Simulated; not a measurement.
# Bi2Te3 (Tellurobismuthite): optical spectrum from first principles, part 2 of 2

What colour and refractive index does Bi2Te3 (Tellurobismuthite) have at this level of theory?

DFT, PBE, plane-wave PAW, default files, scalar-relativistic, independent-particle optical response without local fields.

So far. Step 2 (Ground state and bands): There is a gap, 0.29 eV on the path, so no carriers' term is needed. The cell is left with a pressure of 1.9 GPa and forces up to 0.04 eV/Å, as it stands unrelaxed at this level.

## 3. Spectrum

The spectrum is a sum over vertical transitions between filled and empty bands at the fixed density, so many empty bands are needed.

This step: DFT, PBE, plane-wave PAW, default files, scalar-relativistic, independent-particle optical response without local fields.

The input, input.yaml:

```yaml
crystal:
  lattice:
    - [2.193, 1.2661291403, 10.1656666667]
    - [-2.193, 1.2661291403, 10.1656666667]
    - [0.0, -2.5322582807, 10.1656666667]
  atoms:
    - { symbol: Bi, position: [0.6, 0.6, 0.6] }
    - { symbol: Bi, position: [0.4, 0.4, 0.4] }
    - { symbol: Te, position: [0.7905, 0.7905, 0.7905] }
    - { symbol: Te, position: [0.2095, 0.2095, 0.2095] }
    - { symbol: Te, position: [0.0, 0.0, 0.0] }
kpoints:
  mp_grid: { grid: [6, 6, 6] }
scf:
  occupations: { method: gaussian, width: 0.02 }
hamiltonian:
  xc: pbe
  pseudopotentials: { kind: paw }
output:
  optics:
    e_range: [0, 20]
    de: 0.05
    sigma: 0.15
    nscf_kmesh: { grid: [6, 6, 6] }
    bands: { spectra_wanted_up_to: 20 }
```

The run is started by

```
dft run input.yaml --threads 4 --pin off --max-ram 8192MiB --backend cpu --events-out ev --progress --plain --runs-dir out
```

Numbers of over 12 decimals in the logs are rounded to 6 here.

What it wrote:

```text
[...]
Crystal: 5 atoms, lattice volume = 169.357 Å³
Basis set: ecut = 420 eV, 3345 PW (Γ), FFT grids on a1−a3, a2−a3, a3
Bands: 47, of which v1, the nominal top of the filled ones, is band 39 counted from 1 (38 counted from 0)
Symmetry: 12 space group operations
[...]
k-points: 32 of 216
[...]
SCF iter   1: F=—  HF=-45734.111914 eV  |F-HF|=—  |Δ(HF+E_count)|=         —  Δρ=1.04e-3  dr2=2.53e-3  ethr=1.77e-3  ⟨swp⟩=9.4  Hψ=6612  notcnv=0
[...]
SCF iter  10: F=-45734.108693 eV  HF=-45734.108693 eV  |F-HF|=0.00e0  |Δ(HF+E_count)|=  7.28e-11  Δρ=5.85e-8  dr2=5.82e-12  ethr=1.00e-12  ⟨swp⟩=8.3  Hψ=6229  notcnv=0
SCF 1 converged in 10 iterations: F = -45734.108693 eV  dr2 = 5.82e-12
[...]
NSCF: frozen V_eff on 32 k-points
[...]
output.optics: what the bands over the 120 summed would add to eps1, eps2 and the energy-loss function is held between a lower and an upper bound (7 Lanczos steps). eps1, eps2 and their loss function (loss_summed_bands) are given on every row as the summed bands alone make them. Along an axis, on a row where the two bounds hold the loss function to about 1 % of the greater of itself and 0.5 % of |1/eps|, its cell (loss_completed) is given, with the completed eps1 and eps2 that it is formed of (a cell that is left empty reads nan in the table and null in the record). The two bounds hold it so along every axis on all 401 rows up to 20.000 eV. [rest of the remark cut]
SCF converged after 10 iterations
Free energy (F): -45734.108693 eV
[...]
Internal energy: -45734.108693 eV  (E = F + TS)
E sigma→0 (E₀):  -45734.108693 eV
Fermi energy:    9.463599 eV
[...]
--- Band table (eV; the first three rows and the last of 32) ---
  k-point 0: bands = [... 35 lower, 7.6100, 8.4485, 8.4485, 9.3176, 9.6096, 9.9687, 9.9687, 11.2879, ... 4 higher]
  k-point 1: bands = [... 35 lower, 7.8743, 8.2304, 8.3334, 8.7676, 10.4825, 10.6847, 10.8197, 11.3400, ... 4 higher]
  k-point 2: bands = [... 35 lower, 6.7631, 7.9078, 8.3819, 8.7047, 10.1798, 10.5792, 11.1348, 12.0572, ... 4 higher]
  k-point 31: bands = [... 35 lower, 7.9047, 8.1573, 8.1573, 8.8751, 10.1606, 10.4508, 10.4508, 10.9608, ... 4 higher]
```

Elapsed: 3.2 min, on 4 threads of Intel Xeon Platinum 8559C (Emerald Rapids), shared host; peak memory 2.4 GiB.

This step gave:

* electronic dielectric constant ε∞, mean over x, y and z (by symmetry where fewer were run): 42.58
* absorption onset, first axis (α over 10⁴ cm⁻¹, or the direct gap if that lies higher): 0.5674 eV
* main peak of Im epsilon, first axis: 1.595 eV
* centre of weight of the strongest loss peak in the window: 16.15 eV
* photocurrent from vertical transitions in a film 500 nm thick on a perfect mirror (two passes), AM1.5G, no front reflection, all carriers collected: 64.65 mA/cm²
* least direct gap on the mesh: 0.2919 eV
* bands summed: 120
* spectra valid up to: 27.52 eV
* program's estimate of the k-sum error in Im epsilon: 0.41 %
* electrons in the f-sum: 60.70

The Im ε has structure finer than the step of the table below, so its rows give means over 1 eV, whole bins alone (the curve runs from 0 to 20 eV). Peaks (eV: height): E ∥ x or y 1.6: 101; E ∥ z 1.8: 112.

Im ε against photon energy; means over each step:

```
photon energy (eV)  E ∥ x or y  E ∥ z
                 1        33.1   20.4
                 2        56.4   70.8
                 3        9.14   11.5
                 4        3.13   3.05
                 5        2.36   1.24
                 6        4.12   2.47
                 7        5.80   5.41
                 8        3.15   3.47
                 9        1.81   1.83
                10        1.32   1.20
                11        1.04  0.992
                12       0.802  0.790
                13       0.770  0.722
                14       0.658  0.626
                15       0.595  0.557
                16       0.256  0.266
                17       0.240  0.226
                18       0.201  0.184
                19       0.162  0.146
```

Table of Re ε by photon energy:

```
photon energy (eV)  E ∥ x or y    E ∥ z
               0.0        43.3     41.1
               0.5        50.5     46.2
               1.0        67.5     62.4
               1.5        41.9     71.9
               2.0       -34.2    -35.3
               2.5       -23.7    -31.0
               3.0       -14.8    -19.2
               3.5       -9.25    -12.7
               4.0       -5.63    -8.18
               4.5       -3.02    -5.34
               5.0       -1.61    -3.14
               5.5       0.178   -0.925
               6.0        2.05     1.52
               6.5       0.950    0.675
               7.0       -2.66   -0.183
               7.5       -2.37    -2.46
               8.0       -2.68    -2.78
               8.5       -2.22    -2.38
               9.0       -1.88    -2.02
               9.5       -1.47    -1.61
              10.0       -1.12    -1.23
              10.5       -1.00   -0.970
              11.0      -0.855   -0.853
              11.5      -0.683   -0.671
              12.0      -0.492   -0.496
              12.5      -0.333   -0.384
              13.0      -0.244   -0.244
              13.5      -0.238   -0.231
              14.0      -0.190   -0.185
              14.5      -0.109   -0.102
              15.0      -0.115   -0.119
              15.5      -0.245   -0.191
              16.0    -0.00342  -2.9e-4
              16.5       0.149    0.132
              17.0       0.237    0.218
              17.5       0.268    0.264
              18.0       0.320    0.323
              18.5       0.377    0.376
              19.0       0.436    0.433
              19.5       0.481    0.480
              20.0       0.525    0.530
```

The reflectivity at normal incidence has structure finer than the step of the table below, so its rows give means over 0.5 eV, whole bins alone (the curve runs from 0 to 20 eV). Peaks (eV: height): E ∥ x or y 2.55: 80.0, 7.95: 51.2, 15.60: 38.9; E ∥ z 3.75: 82.8, 9.15: 52.2, 15.60: 34.8.

Table of reflectivity at normal incidence by photon energy; means over each step:

```
photon energy (eV)  E ∥ x or y (%)  E ∥ z (%)
               0.5            56.9       55.4
               1.0            62.9       60.7
               1.5            72.0       69.0
               2.0            78.7       78.9
               2.5            79.9       81.8
               3.0            79.1       82.0
               3.5            77.0       82.3
               4.0            71.8       81.6
               4.5            57.0       79.1
               5.0            41.3       73.0
               5.5            21.1       42.8
               6.0            18.6       12.3
               6.5            35.8       25.5
               7.0            45.8       33.7
               7.5            45.9       44.6
               8.0            50.8       50.7
               8.5            50.1       51.3
               9.0            49.8       51.6
               9.5            47.4       50.7
              10.0            42.9       47.0
              10.5            41.0       42.4
              11.0            40.6       41.2
              11.5            38.5       38.9
              12.0            34.8       35.1
              12.5            29.1       31.6
              13.0            26.2       27.2
              13.5            25.8       26.4
              14.0            25.9       26.8
              14.5            22.6       22.9
              15.0            23.6       24.5
              15.5            35.2       32.5
              16.0            28.9       28.2
              16.5            16.6       17.3
              17.0            11.2       12.2
              17.5            9.64       9.90
              18.0            7.69       7.60
              18.5            5.82       5.85
              19.0            4.39       4.44
              19.5            3.47       3.43
```

The loss function −Im 1/ε at q → 0 has structure finer than the step of the table below, so its rows give means over 1 eV, whole bins alone (the curve runs from 0 to 20 eV). Peaks (eV: height): E ∥ x or y 16.1: 4.28; E ∥ z 5.7: 0.857, 16.1: 4.27.

The loss function −Im 1/ε at q → 0 by energy loss; means over each step:

```
energy loss (eV)  E ∥ x or y    E ∥ z
               1     0.00445  0.00351
               2      0.0139   0.0107
               3      0.0298   0.0216
               4      0.0831   0.0389
               5       0.307    0.153
               6       0.241    0.441
               7       0.151    0.180
               8       0.189    0.177
               9       0.274    0.252
              10       0.430    0.409
              11       0.583    0.598
              12       0.913    0.901
              13        1.17     1.22
              14        1.42     1.48
              15        1.56     1.69
              16        3.49     3.46
              17        2.23     2.39
              18        1.41     1.36
              19       0.763    0.717
```

Refractive index n and extinction k against photon energy:

```
photon energy (eV)  n, E ∥ x or y  k, E ∥ x or y  n, E ∥ z  k, E ∥ z
                 0           6.58              0      6.41         0
                 1           8.33           1.41      7.95     0.877
                 2           3.62           6.88      5.09      7.83
                 3           1.05           3.98      1.13      4.53
                 4          0.592           2.45     0.492      2.90
                 5          0.767           1.48     0.339      1.80
                 6           1.71          0.939      1.40     0.662
                 7           1.29           2.08      1.70      1.76
                 8          0.807           1.83     0.856      1.88
                 9          0.600           1.50     0.594      1.54
                10          0.545           1.19     0.485      1.21
                11          0.494           1.05     0.478      1.04
                12          0.457          0.838     0.465     0.844
                13          0.524          0.720     0.506     0.707
                14          0.477          0.645     0.454     0.626
                15          0.513          0.615     0.479     0.590
                16          0.342          0.347     0.344     0.344
                17          0.540          0.234     0.518     0.225
                18          0.590          0.168     0.589     0.154
                19          0.672          0.122     0.667     0.109
                20          0.730         0.0925     0.732    0.0797
```

From ε follow the optical constants at some laser and lamp lines:

```
wavelength (nm)  n xy   k xy  R (%) xy  1/α xy   n z    k z  R (%) z   1/α z
           1064  8.88  2.229      65.4   38 nm  8.36  1.485     62.8   57 nm
            532  2.12  5.679      79.8  7.5 nm  2.58  6.565     81.6  6.4 nm
            450  1.29  4.484      79.6  8.0 nm  1.45  5.119     82.0  7.0 nm
            365  0.78  3.283      77.6  8.8 nm  0.79  3.801     82.1  7.6 nm
            308  0.59  2.413      71.7   10 nm  0.49  2.872     81.4  8.5 nm
            248  0.77  1.483      42.4   13 nm  0.34  1.805     73.1   11 nm
            193  2.15  1.691      32.7  9.1 nm  1.71  1.382     26.1   11 nm
```

A polished face would reflect 80 % of daylight and look near white (CIE x = 0.311, y = 0.329 under D65).

The f-sum over the summed bands holds 60.7 of the cell's 78 electrons outside the frozen cores, 50 of which lie in bands more than 12 eV below the Fermi level, whose transitions come at higher energies. Up to 20 eV the strength has a mean oscillator energy of 2.4 eV, well above the main peak, so higher transitions carry much of it.

## 4. Summary of results

```json
{"gap on the path": "0.292 eV", "least direct gap on the path": "0.292 eV", "electronic dielectric constant ε∞, mean over x, y and z (by symmetry where fewer were run) (independent particles)": "42.6", "absorption onset, first axis (α over 10⁴ cm⁻¹, or the direct gap if that lies higher)": "0.567 eV", "main peak of Im epsilon, first axis": "1.59 eV", "centre of weight of the strongest loss peak in the window, first axis": "16.1 eV", "photocurrent from vertical transitions in a film 500 nm thick on a perfect mirror (two passes), AM1.5G, no front reflection, all carriers collected": "64.6 mA/cm²"}
```

**Reading.** At this level (PBE, independent particles) Bi2Te3 has a mean ε∞ = 42.6 and n = 7.89 at 1550 nm (E ∥ x); absorption sets in near 0.6 eV, and Im ε peaks at 1.6 eV (E ∥ x). The gap on the path is direct, 0.29 eV. The absorption coefficient passes 10⁴ cm⁻¹ at 0.57 eV, in the infrared, so it absorbs across the visible. The strongest loss structure up to 20 eV has its centre of weight at 16.1 eV; a free-electron gas of the 60.7 electrons in the f-sum would put its plasmon at 22.2 eV. Distinct maxima of Im ε, read by a parabola through the highest points, lie at 1.59 eV (101) and 6.58 eV (8.1) for E ∥ x or y. The f-sum over the summed bands holds 60.7 of the cell's 78 electrons outside the frozen cores, 50 of which lie in bands more than 12 eV below the Fermi level, whose transitions come at higher energies. Up to 20 eV the strength has a mean oscillator energy of 2.4 eV, well above the main peak, so higher transitions carry much of it. A polished face would reflect 80 % of daylight and look near white (CIE x = 0.311, y = 0.329 under D65). Excitons and phonon-assisted transitions are missing, and so are local fields; PBE gaps are as a rule too small, which pulls the onset down and ε∞ up, while the missing spin-orbit coupling works the other way with such heavy atoms. In the base run ε includes the program's bounded estimate of what the bands above those summed add. Spin-orbit coupling is left out although heavy atoms are present. Besides steps told in other documents, this task had 1 step that ran out of time; those not told in a step above aren't shown.

Comparison with the measured values:

```
                 quantity  measured              PBE
band gap (least gap) (eV)      0.14  0.29 (+0.15 eV)
```

Measured values from pmc:11014947 (2024).

**Verdict.** The band gap is off by +0.15 eV. An optical gap can lie under the band gap by the exciton's binding. Spin-orbit coupling, left out here, can change the gap with such heavy elements. Zero-point and thermal motion shift the measured gap. No cell relaxation is part of this session.

[Logs are printed without paths, hosts, clocks, repeated set-up lines and the standing remarks that a program may print on its own settings, such as how far it seeks lower states.]

[Hosts, paths, dates, database ids (printed as entryN), source tags and the programs' standing remarks are cut or masked in the printed files.]
